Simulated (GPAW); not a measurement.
# Second-order optical response of BAs

Wanted: χ(2) of BAs below and across the gap.

Main program and level: GPAW 26.7.0; DFT, LDA, plane-wave PAW (GPAW data sets), scalar-relativistic, independent-particle second-harmonic generation.

## (1) The structure

It takes space group F-43m (No. 216, cubic). The conventional cell has a = 4.777 Å, b = 4.777 Å, c = 4.777 Å, α = 90.00°, β = 90.00°, γ = 90.00°. Nearest to As lie 4 B at 2.07 Å. Nearest to B lie 4 As at 2.07 Å. Farther neighbours are not listed.

## (2) Ground state

The self-consistent density comes first; it also tells whether there is a gap, which decides the occupations and the need for a Drude term.

This step: DFT, LDA, plane-wave PAW (GPAW data sets), scalar-relativistic, ground state (GPAW 26.7.0).

gs.py reads:

```python
from ase import Atoms
from ase.dft.bandgap import bandgap
from gpaw import GPAW, PW, FermiDirac

atoms = Atoms(['As', 'B'],
              cell=[[0.000000000000, 2.388500000000, 2.388500000000],
                    [2.388500000000, 0.000000000000, 2.388500000000],
                    [2.388500000000, 2.388500000000, 0.000000000000]],
              scaled_positions=[[0.750000000000, 0.750000000000, 0.750000000000],
                                [0.000000000000, 0.000000000000, 0.000000000000]],
              pbc=[True, True, True])
atoms.calc = GPAW(mode=PW(400), xc='LDA', kpts={'size': (8, 8, 8), 'gamma': True},
                  occupations=FermiDirac(0.05), maxiter=150, txt='gs.txt')
print('energy (eV)', atoms.get_potential_energy())
print('Fermi level (eV)', atoms.calc.get_fermi_level())
print('valence electrons', atoms.calc.get_number_of_electrons())
print('gap (eV)', bandgap(atoms.calc, output=None)[0])
print('direct gap (eV)', bandgap(atoms.calc, direct=True, output=None)[0])
atoms.calc.write('gs.gpw')
```

On the command line:

```bash
OMP_NUM_THREADS=1 python gs.py
```

Numbers of over 12 decimals in the logs are rounded to 6 here.

Log:

```text
__  _  _
 | _ |_)|_||  |
 |__||  | ||/\| - 26.7.0

Versions:
  Python: 3.12.14
  ASE:    3.29.0
  Numpy:  2.5.5
  Scipy:  1.18.1
  Libxc:  7.0.0

Input parameters:
  mode=PW(ecut=400.0),
  kpts=MonkhorstPack(size=(8, 8, 8), gamma=True),
  maxiter=150,
  occupations=Occupations(name='fermi-dirac', width=0.05, fixmagmom=False),
  xc=XC(name='LDA')

Diagonalizing LCAO Hamiltonian
Converting LCAO to pw mode

[...]
|          6 |        10.965 |     0.000 |
|          7 |        12.402 |     0.000 |

Gap: 1.148 eV
Transition (v -> c):
  (s=0, k=0, n=3, [0.00, 0.00, 0.00]) -> (s=0, k=12, n=4, [0.38, 0.38, 0.00])
Direct/indirect transitions are different
Direct gap: 3.271 eV
Transition at: (s=0, k=0, n=3, [0.00, 0.00, 0.00])

--- standard output ---
energy (eV) -12.894767
Fermi level (eV) 8.250712
valence electrons 8.0
gap (eV) 1.148144
direct gap (eV) 3.270523
[key lines of the parts left out:]
Converged in 8 steps
Free energy:     -12.894767
dipole moment: (-3.227789, -3.227789, -3.227789)  # |e|*Ang
```

Run time: 3.1 s. Hardware: 1 thread of Arm Neoverse V1, shared host; peak memory 0.12 GiB.

Numbers from this step:

* energy: -12.89 eV
* Fermi energy: 8.251 eV
* gap on the k-mesh: 1.148 eV
* direct gap on the mesh: 3.271 eV
* electrons: 8

There is a gap, 1.15 eV on this mesh (points off the mesh can give less).

## (3) Momentum matrix elements

First the matrix elements, on the mesh without point-group folding.

This step: DFT, LDA, plane-wave PAW (GPAW data sets), scalar-relativistic, bands at fixed density, momentum matrix elements (GPAW 26.7.0).

nlo.py reads:

```python
from ase.dft.bandgap import bandgap
from gpaw import GPAW, FermiDirac
from gpaw.nlopt.matrixel import make_nlodata

calc = GPAW('gs.gpw').fixed_density(kpts={'size': (10, 10, 10), 'gamma': False}, nbands=20, convergence={'bands': 14},
                                    occupations=FermiDirac(0.001), symmetry={'point_group': False, 'time_reversal': True}, txt='nlo.txt')
print('gap (eV)', bandgap(calc, output=None)[0])
print('direct gap (eV)', bandgap(calc, direct=True, output=None)[0])
print('top band over the Fermi level (eV)', min(calc.get_eigenvalues(kpt=k)[13] for k in range(len(calc.get_ibz_k_points()))) - calc.get_fermi_level())
calc.write('nlo.gpw', mode='all')
make_nlodata('nlo.gpw', ni=0, nf=14).write('mml.npz')
```

On the command line:

```bash
OMP_NUM_THREADS=1 python nlo.py
```

Log:

```text
Diagonalizing LCAO Hamiltonian
Converting LCAO to pw mode
convergence criteria:
- Maximum integral of absolute [eigenst]ate change: 4e-08 eV^2 / valence electron
maximum number of iterations: 150

SCF iterations
|iter     |      energy | eigst |  dens |
|iter:   1||             | +2.58 |       |
|iter:   2||             | +1.00 |       |
|iter:   3||             | -1.44 |       |
|iter:   4||             | -3.28 |       |
|iter:   5||             | -5.39 |       |
|iter:   6||             | -6.97 |       |
|iter:   7||             | -7.92c|       |
SCF steps: 7
  __  _  _
[...]
Versions:
  Python: 3.12.14
  ASE:    3.29.0
  Numpy:  2.5.5
  Scipy:  1.18.1
  Libxc:  7.0.0

Input parameters:
  mode=PW(ecut=400.0),
  convergence={'bands': 14},
  gpts=array([16, 16, 16]),
  kpts=MonkhorstPack(size=(10, 10, 10), gamma=False),
  maxiter=150,
  nbands=20,
  occupations=Occupations(name='fermi-dirac', width=0.001, fixmagmom=False),
  parallel={},
  symmetry=Symmetry(point_group=False),
  xc=XC(name='LDA')

--- standard output ---
gap (eV) 1.362084
direct gap (eV) 3.388976
top band over the Fermi level (eV) 14.493553
At least 0.01 GB of memory is required on master.
Calculating momentum matrix elements for spin channel 0.
3.510118s |----------------------------------------| Time: 1.667s
```

Elapsed: 57 s, on 1 thread; peak memory 0.29 GiB.

This step gave:

```
direct gap on the mesh : 3.389 eV
```

## (4) Second-harmonic generation

χ(2) couples two photons to one and vanishes in a crystal with a centre of inversion.

This step: DFT, LDA, plane-wave PAW (GPAW data sets), scalar-relativistic, independent-particle second-harmonic generation (GPAW 26.7.0).

shg.py reads:

```python
import numpy as np
from gpaw.mpi import world
from gpaw.nlopt.basic import NLOData
from gpaw.nlopt.shg import get_shg

nlodata = NLOData.load('mml.npz', comm=world)
w = np.linspace(0.05, 6, 121)
for pol in ['xyz']:
    x = get_shg(nlodata, freqs=w, eta=0.1, pol=pol, eshift=0, gauge='lg', out_name=f'shg_{pol}.npy')
    np.savetxt(f'shg_{pol}.txt', np.c_[w, x[1].real * 1e12, x[1].imag * 1e12], fmt='%.5g', header='eV, Re and Im chi(2) in pm/V')
```

On the command line:

```bash
OMP_NUM_THREADS=1 python shg.py
```

Log:

```text

--- standard output ---
Calculating SHG spectrum (in 1 cores).
Calculation in the lg gauge for element xyz.
At least 26.92 MB of memory is required.
15.233874s |----------------------------------------| Time: 7.474s
```

Wall time 8.6 s (1 thread); peak memory 0.1 GiB.

Numbers from this step:

| Property | Result |
| --- | --- |
| largest chi(2) component at low energy | 43.45 pm/V |
| largest chi(2) at a resonance | 373.4 pm/V |

Sum at mesh points, not converged in k. The |χ(2)(−2ω;ω,ω)|, xyz by pump photon energy:

| pump photon energy (eV) | \|χ(2)(−2ω;ω,ω)\|, xyz (pm/V) |
| --- | --- |
| 0.2 | 44.0 |
| 0.4 | 45.7 |
| 0.6 | 48.8 |
| 0.8 | 53.8 |
| 1.0 | 61.6 |
| 1.2 | 74.1 |
| 1.4 | 95.8 |
| 1.6 | 141 |
| 1.8 | 250 |
| 2.0 | 218 |
| 2.2 | 236 |
| 2.4 | 248 |
| 2.6 | 264 |
| 2.8 | 281 |
| 3.0 | 371 |
| 3.2 | 312 |
| 3.4 | 226 |
| 3.6 | 204 |
| 3.8 | 124 |
| 4.0 | 81.5 |
| 4.2 | 74.6 |
| 4.4 | 92.7 |
| 4.6 | 25.8 |
| 4.8 | 38.5 |
| 5.0 | 5.01 |
| 5.2 | 15.1 |
| 5.4 | 49.7 |
| 5.6 | 42.2 |
| 5.8 | 9.48 |
| 6.0 | 17.0 |

## (5) Shift current

The shift current is the intrinsic part of the bulk photovoltaic effect.

This step: DFT, LDA, plane-wave PAW (GPAW data sets), scalar-relativistic, independent-particle shift current (GPAW 26.7.0).

shift.py reads:

```python
import numpy as np
from gpaw.mpi import world
from gpaw.nlopt.basic import NLOData
from gpaw.nlopt.shift import get_shift

nlodata = NLOData.load('mml.npz', comm=world)
w = np.linspace(0.0, 8, 121)
for pol in ['xyz']:
    x = get_shift(nlodata, freqs=w, eta=0.2, pol=pol, eshift=0, Etol=0.01, out_name=f'shift_{pol}.npy')
    np.savetxt(f'shift_{pol}.txt', np.c_[w, x[1].real * 1e6], fmt='%.5g', header='eV, sigma in uA/V^2')
```

On the command line:

```bash
OMP_NUM_THREADS=1 python shift.py
```

Log:

```text

--- standard output ---
Calculating shift current (in 1 cores).
Calculation for element xyz.
At least 26.92 MB of memory is required.
1.161218s |----------------------------------------| Time: 0.455s
```

Run time: 1.3 s. Hardware: 1 thread; peak memory 0.1 GiB.

Read-outs, printed or worked out from the files:

```
largest shift conductivity in size : 115.4 uA/V²
```

Sum at mesh points, not converged in k. Shift-current conductivity, xyz against photon energy:

photon energy (eV), shift-current conductivity, xyz (uA/V²) and a bar from the least value:
```
      0.0          0 ##############################
      0.5          0 ##############################
      1.0         -1 ##############################
      1.5         -2 ##############################
      2.0         -3 #############################
      2.5         -7 ############################
      3.0        -21 ########################
      3.5       -114 
      4.0        -67 ############
      4.5        -75 ##########
      5.0        -42 ###################
      5.5        -67 ############
      6.0        -51 #################
      6.5        -31 ######################
      7.0        -25 ########################
      7.5        -23 ########################
      8.0        -17 #########################
```

## (6) Scissors in SHG of 1 eV

A scissors shift moves all empty bands up rigidly, as a cheap stand-in for the quasiparticle correction.

This step: DFT, LDA, plane-wave PAW (GPAW data sets), scalar-relativistic, independent-particle second-harmonic generation (GPAW 26.7.0).

shg.py reads:

```python
import numpy as np
from gpaw.mpi import world
from gpaw.nlopt.basic import NLOData
from gpaw.nlopt.shg import get_shg

nlodata = NLOData.load('mml.npz', comm=world)
w = np.linspace(0.05, 6, 121)
for pol in ['xyz']:
    x = get_shg(nlodata, freqs=w, eta=0.1, pol=pol, eshift=1, gauge='lg', out_name=f'shg_{pol}.npy')
    np.savetxt(f'shg_{pol}.txt', np.c_[w, x[1].real * 1e12, x[1].imag * 1e12], fmt='%.5g', header='eV, Re and Im chi(2) in pm/V')
```

On the command line:

```bash
OMP_NUM_THREADS=1 python shg.py
```

Log:

```text

--- standard output ---
Calculating SHG spectrum (in 1 cores).
Calculation in the lg gauge for element xyz.
At least 26.92 MB of memory is required.
15.156507s |----------------------------------------| Time: 7.462s
```

Run time: 8.3 s. Hardware: 1 thread; peak memory 0.1 GiB.

Read-outs, printed or worked out from the files:

| Property | Result |
| --- | --- |
| largest chi(2) component at low energy | 27.56 pm/V |
| largest chi(2) at a resonance | 304.2 pm/V |

Sum at mesh points, not converged in k. |χ(2)(−2ω;ω,ω)|, xyz against pump photon energy:

pump photon energy (eV), |χ(2)(−2ω;ω,ω)|, xyz (pm/V) and a bar:
```
      0.2         28 #
      0.4         28 ##
      0.6         30 ##
      0.8         32 ##
      1.0         34 ##
      1.2         38 ###
      1.4         44 ###
      1.6         52 ####
      1.8         65 ######
      2.0         89 ########
      2.2        145 ##############
      2.4        184 ###################
      2.6        171 #################
      2.8        194 ####################
      3.0        234 ########################
      3.2        204 #####################
      3.4        271 ############################
      3.6        285 ##############################
      3.8        207 #####################
      4.0        181 ##################
      4.2        116 ###########
      4.4        106 ##########
      4.6         69 ######
      4.8         60 #####
      5.0         44 ###
      5.2         35 ##
      5.4         19 #
      5.6         23 #
      5.8         26 #
      6.0         14
```

The low-energy χ(2) xyz goes from 43.5 to 27.6 pm/V, at about the same cost with the bands' step included (this step alone took 8.3 s, against 8.6 s).

## (7) Summary of results

| Quantity | Value |
| --- | --- |
| largest chi(2) component at low energy (second-harmonic generation, xyz) | 43.5 pm/V |
| largest shift conductivity in size (shift current) | 115 uA/V² |
| largest chi(2) component at low energy (scissors in SHG of 1 eV, xyz) | 27.6 pm/V |

**Reading.** χ(2) at low energy, read on the largest component that both runs hold, moves in “scissors in SHG of 1 eV” (-37 %). The largest component at low energy is 43.5 pm/V; the highest resonance of the components run reaches 373 pm/V on the program's fine grid, a height that hangs on mesh and broadening. Heights and fine structure depend on the k-mesh and the broadening typed. These are independent-particle sums without local fields or excitons; the scissors shift is typed, and χ(2) falls as the gap grows. Second-order sums converge slowly in k, and this mesh is coarse, so single components can be off by a large factor.

[Machine, clock and banner lines and Python warnings are left out of the logs.]

[Logs are printed without paths, hosts, clocks, repeated set-up lines and the standing remarks that a program may print on its own settings, such as how far it seeks lower states.]

[Hosts, paths, dates, database ids (printed as entryN), source tags and the programs' standing remarks are cut or masked in the printed files.]
